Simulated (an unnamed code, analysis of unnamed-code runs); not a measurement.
**Formation energy and levels of the self-interstitial Na_i (8-fold void) in Na2MoO4 (Fd-3m)**

Aim: at which Fermi levels does Na_i (8-fold void) in Na2MoO4 (Fd-3m) change its charge? The model is a cell of 56 host atoms with 1 Na put in.

Calculated with the unnamed code; place-levels on PBEsol runs: charge-transition levels and formation energies with image-charge correction and potential alignment at the atomic sites; PAW set soft_1.

This is a report of a sequence of runs, with most program output left out.

## Step 1: The starting structure

The cell holds 57 atoms: 17 Na, 8 Mo and 32 O. Its edges and angles: a = 9.086 Å, b = 9.086 Å, c = 9.086 Å, α = 90.0°, β = 90.0°, γ = 90.0°. It derives from Na2MoO4 (space group Fd-3m). Nearest the centre at fractional (0.000, 1.000, 0.000): Na57 at 0.00 Å, Na15 at 1.97 Å, Na12 at 1.97 Å, Na6 at 1.97 Å, Na1 at 1.97 Å, O28 at 2.16 Å, O41 at 2.16 Å, O55 at 2.16 Å.

Screening for the image-charge correction: ε∞ = 2.94, ε0 = 6.43, from a response run on this crystal (DFPT, PBEsol) at that run's own cell.

The cell's shortest repeat is 9.1 Å.

## Step 2: The runs of each charge state

A transition level is the Fermi level at which two charge states cost the same, so each charge needs its own total energy, at its own relaxed structure.

Each atom starts 0.05 Å or so off its site in a random direction: a symmetric start keeps its symmetry, and would miss off-centre moves and Jahn–Teller distortions. Forces are taken at the zone centre alone. The cell holds 1 electron more than the neutral one, with a uniform background that keeps it neutral on the whole.

The sampling was tested on the host first: at the k-points planned (1x1x1 Gamma-centred) its energy lies 0.003 eV an atom from the dense-mesh value, under the bound of 0.02 eV set for this test; that bounds the host's error, not the defect's.

One of the inputs; charge, spin and start change from state to state.

Contents of qm1.relax_smeared/input.yaml:

```yaml
crystal:
  lattice:
    - [9.08595436, 0.0, 0.0]
    - [0.0, 9.08595436, 0.0]
    - [0.0, 0.0, 9.08595436]
  atoms:
    - { symbol: Na, position: [0.125, 0.125, 0.125] }
    - { symbol: Na, position: [0.125, 0.625, 0.625] }
    - { symbol: Na, position: [0.625, 0.125, 0.625] }
    - { symbol: Na, position: [0.625, 0.625, 0.125] }
    - { symbol: Na, position: [0.125, 0.375, 0.375] }
    - { symbol: Na, position: [0.125, 0.875, 0.875] }
    - { symbol: Na, position: [0.625, 0.375, 0.875] }
    - { symbol: Na, position: [0.625, 0.875, 0.375] }
[... 44 atom lines left out ...]
    - { symbol: O, position: [0.36275191, 0.13724809, 0.63724809] }
    - { symbol: O, position: [0.36275191, 0.63724809, 0.13724809] }
    - { symbol: O, position: [0.86275191, 0.13724809, 0.13724809] }
    - { symbol: O, position: [0.86275191, 0.63724809, 0.63724809] }
  supercell: [1, 1, 1]
  defects: [{ interstitial: { symbol: Na, position: [0.0, 1.0, 0.0] } }]
total_charge: -1
basis:
  ecutwfc: 420
  xc_grid: 2
hamiltonian:
  xc: pbesol
  pseudopotentials: { kind: paw, paw: { folder: soft_1 }, xc_functional: pbe }
kpoints:
  mp_grid: { grid: [1, 1, 1] }
scf:
  occupations: { method: fermi_dirac, width: 0.01 }
  max_iter: 100
output:
  forces: true
  charged_corrections: { epsilon: 2.94, static_epsilon: 6.43 }
relax:
  f_tol: 0.01
  max_steps: 80
  random_displacement: { amplitude: 0.05, seed: 6311 }
checkpoint:
  write: "../qm1.relax_smeared.run"
  compress: false
  write_wavefunctions: true
  write_every: 100000
```

Launch:

```bash
$ dft run input.yaml --threads 4 --pin off --max-ram 7536MiB --backend cpu --events-out ev --progress --plain --runs-dir out
```

The run of this state that the levels use, under PBEsol:

Contents of qm1.point/input.yaml:

```yaml
crystal:
  checkpoint: "../qm1.relax_smeared.run"
  host: checkpoint
total_charge: -1
basis:
  ecutwfc: 420
  xc_grid: 2
hamiltonian:
  xc: pbesol
  pseudopotentials: { kind: paw, paw: { folder: soft_1 }, xc_functional: pbe }
kpoints:
  mp_grid: { grid: [1, 1, 1] }
scf:
  occupations: { method: fermi_dirac, width: 0.01 }
  max_iter: 100
output:
  forces: true
  eigenvalues: true
  charged_corrections:
    epsilon: 2.94
    static_epsilon: 6.43
    defect_position: [0.0, 1.0, 0.0]
  eigenstates: { localisation: true }
  populations: true
  band_densities: [{ bands: [v1, v1] }, { bands: [c1, c1] }]
  write_density: true
  write_potential: true
  volumetric_format: npy
  elf: true
checkpoint:
  read: "../qm1.relax_smeared.run"
  write: "../qm1.point.run"
  compress: false
  write_wavefunctions: false
  write_every: 100000
```

Relaxations under PBEsol at the zone centre alone; times on 4 threads of Arm Neoverse N1, shared host:

| charge | moment (μB) | occupations | outcome | steps | largest displacement against the far atoms (Å) | time |
| --- | --- | --- | --- | --- | --- | --- |
| −1 | 0 | fermi-dirac | converged | 6 | 0.37 | 82 s |
| 0 | 1 | fermi-dirac | converged | 5 | 0.38 | 2.5 min |
| −1 | 2 | fermi-dirac | converged | 6 | 0.37 | 3.3 min |

Single points under PBEsol at the zone centre alone; times on 4 threads of Arm Neoverse N1, shared host:

| charge | moment (μB) | occupations | outcome | time |
| --- | --- | --- | --- | --- |
| −1 | 0 | fermi-dirac | converged | 7.3 s |
| 0 | 1 | fermi-dirac | converged | 24 s |
| −1 | 2 | fermi-dirac | converged | 27 s |

Distances (Å) from Na57 to the nearest atoms after relaxation with PBEsol:

| charge | moment (μB) | 1. | 2. | 3. | 4. | 5. | 6. |
| --- | --- | --- | --- | --- | --- | --- | --- |
| −1 | 0 | O 2.13 | O 2.13 | O 2.13 | O 2.13 | Na 2.34 | Na 2.34 |
| −1 | 2 | O 2.13 | O 2.13 | O 2.13 | O 2.13 | Na 2.34 | Na 2.34 |
| 0 | 1 | O 2.13 | O 2.13 | O 2.13 | O 2.13 | Na 2.34 | Na 2.34 |

## Step 3: place-levels, PBEsol

A charged cell interacts with its images and the background, and its potential has another zero than the host's. place-levels removes the first by a point-charge model, screened by the static dielectric constant since the ions have relaxed around the charge, and the second by comparing potentials at atoms far from the defect.

The host is a run of the defect-free crystal in the same cutoffs, grids and k-points, so that basis and sampling errors cancel in part in the differences. Its band edges come from a run of the primitive cell that searches the zone for them. Chemical potentials are energies per atom of Na (bcc), run with the same functional and cutoff.

Contents of levels.point.yaml:

```yaml
host:
  run: host.point.run
  levels_from: { run: edges.point.run }
states: [qm1.point.run, q0_M1.point.run, qm1_M2.point.run]
geometry_from:
  qm1.point.run: qm1.relax_smeared.run
  q0_M1.point.run: q0_M1.relax_smeared.run
  qm1_M2.point.run: qm1_M2.relax_smeared.run
  host.point.run: host.relax.run
chemical_potentials:
  Na:
    energy: -1475.868459
    dataset: <sha256 of the dataset>
epsilon: 2.94
static_epsilon: 6.43
vertical:
  - { from: qm1.point.run, to: qm1.point_neutral.run }
  - { from: qm1_M2.point.run, to: qm1_M2.point_neutral.run }
```

Launch:

```bash
$ dft place-levels levels.point.yaml -- --threads 4 --pin off --max-ram 7536MiB
```

The job ended after 0.54 s (4 threads of Arm Neoverse N1, shared host).

Levels between the charges placed, in eV above the valence top:

|  | gap (eV) | (0/−1) |
| --- | --- | --- |
| PBEsol | 4.45 | 4.46 |

Corrections by state:

| charge | moment (μB) | image terms and alignment (eV) | band filling (eV) | ε used | over the lowest of its charge, as the program ranks them, band filling apart (eV) |
| --- | --- | --- | --- | --- | --- |
| 0 | 1.0 | 0.000 | - | - | 0.000 |
| −1 | 2.0 | -0.058 | -0.139 | 6.43 | 0.000 |
| −1 | 0.0 | -0.062 | - | 6.43 | 0.071 |

The charged structures listed were also run neutral, and place-levels reads from each pair, by the potential or the spins, how wide the charge is by which they differ; that can be the carrier of either run.

| charge | rms radius (Å) | spread where it is widest against the cell (Å) | wide from (Å) | reading |
| --- | --- | --- | --- | --- |
| −1 | 7.1 | 4.08 | 1.57 | wide |

The neutral runs of these pairs need not share the spin of the lowest neutral state, and very wide values only mean spread over the cell.

From the program's caveats on the states, each cut to its opening words:

- charge 0 (1 μB), −1 (2 μB), −1: its only k-point is the zone centre, where a defect's energies can be off by tenths of an eV or more
- charge 0 (1 μB), −1 (2 μB): flagged: stability check not made
- charge −1 (2 μB): it parts from the run at its places by a charge that spreads by about 4.1 Å along one vector (1.6 Å or more is wide), by its potential at epsilon 2.94, taken [...]
- charge −1 (2 μB): a band-filling correction moves a carrier to the host's band edge, which changes its energy by -0.139 eV
- charge −1: it parts from the run at its places by a charge that spreads by about 4.4 Å along one vector (1.6 Å or more is wide), by its potential at epsilon 2.94, taken [...]
- charge −1: its displacements don't fall off away from the defect: farther atoms stand 0.011 Å off the host's places

Formation energies (eV), elemental references (Δμ(Na) = 0.00 eV):

| charge | Fermi level at the valence top | at the conduction bottom |
| --- | --- | --- |
| 0 | 2.98 | 2.98 |
| −1 | 7.45 | 3.00 |

## Step 4: A changed set-up

In this try the input is made faulty on purpose, to show what that does.

Another version of the file is tried.

levels.try0.yaml is levels.point.yaml with these lines changed:

```diff
+defect_position:
+  qm1.point.run: [0.5, 0.5, 0.5]
+  qm1_M2.point.run: [0.25, 0.25, 0.25]
```

Launch:

```bash
$ dft place-levels levels.try0.yaml -- --threads 4 --pin off --max-ram 7536MiB
```

Run time: 0.51 s. Hardware: 4 threads of Arm Neoverse N1, shared host.

The change: the charge placed away from the defect.

The command refused this file.

## Step 5: Another choice

The levels are placed again with one choice changed, to see how much they rest on it.

levels.try1.yaml is levels.point.yaml with these lines changed:

```diff
-epsilon: 2.94
-static_epsilon: 6.43
+epsilon: 500.0
+static_epsilon: 500.0
```

Launch:

```bash
$ dft place-levels levels.try1.yaml -- --threads 4 --pin off --max-ram 7536MiB
```

Elapsed: 0.53 s, on 4 threads of Arm Neoverse N1, shared host.

The change: a very large dielectric constant, which removes the point-charge term and changes the alignment.

Levels in eV above the valence top; the changed ones are not the defect's:

|  | gap (eV) | (0/−1) |
| --- | --- | --- |
| changed | 4.45 | 4.37 |
| as set up | 4.45 | 4.46 |

The largest shift is 0.09 eV, band-filling terms included.

## Step 6: Results

| Item | Value |
| --- | --- |
| gap of the host | 4.45 eV (PBEsol) |
| level (0/minus 1) | 4.46 eV above the valence top, past the conduction bottom (4.60 eV above the valence top without the band-filling term) |
| lowest of the charges placed, just above the valence top (0.02 eV) | 0 |
| lowest of the charges placed, just below the conduction bottom (0.02 eV) | 0 |
| lowest formation energy at mid-gap of the charges run, elemental references | 2.98 eV |

What this shows: Of the charges placed (−1 and 0), 0 is the lowest from 0.02 eV above the valence top to 0.02 eV below the conduction bottom, a gap of 4.45 eV. Charges above 0 were not placed, so these runs say nothing of levels that involve them. States placed: 0 at 1 μB; −1 at 2 μB and 0 μB. Other spin states or structures, where not listed, weren't placed. The program finds carriers beyond a band edge of the host and adds a band-filling term at charge −1 (-0.14 eV); steps to such a charge show no bound level, and a defect level inside a band would be read the same way. Keep in mind: sampling at the zone centre alone can move energies of charged and open-shell states by tenths of an eV or more in cells of this size; PBEsol makes the gap too small and tends to spread out bound carriers; where a gas molecule sets a chemical potential or the host's formation energy, its binding is uncorrected.

[Logs are printed without paths, hosts, clocks, repeated set-up lines and the standing remarks that a program may print on its own settings, such as how far it seeks lower states.]

[Hosts, paths, dates, database ids (printed as entryN), source tags and the programs' standing remarks are cut or masked in the printed files.]

[Where a table of states has a column of steps, it counts the stored structures, which are thinned; the runs took as many ionic steps or more.]

[A defect's name tells the site on which it was built; relaxed atoms can leave that site.]

[For some hosts the program warned that the k-mesh of the response run may be too coarse for force constants and the static dielectric constant; such warnings are not shown here.]
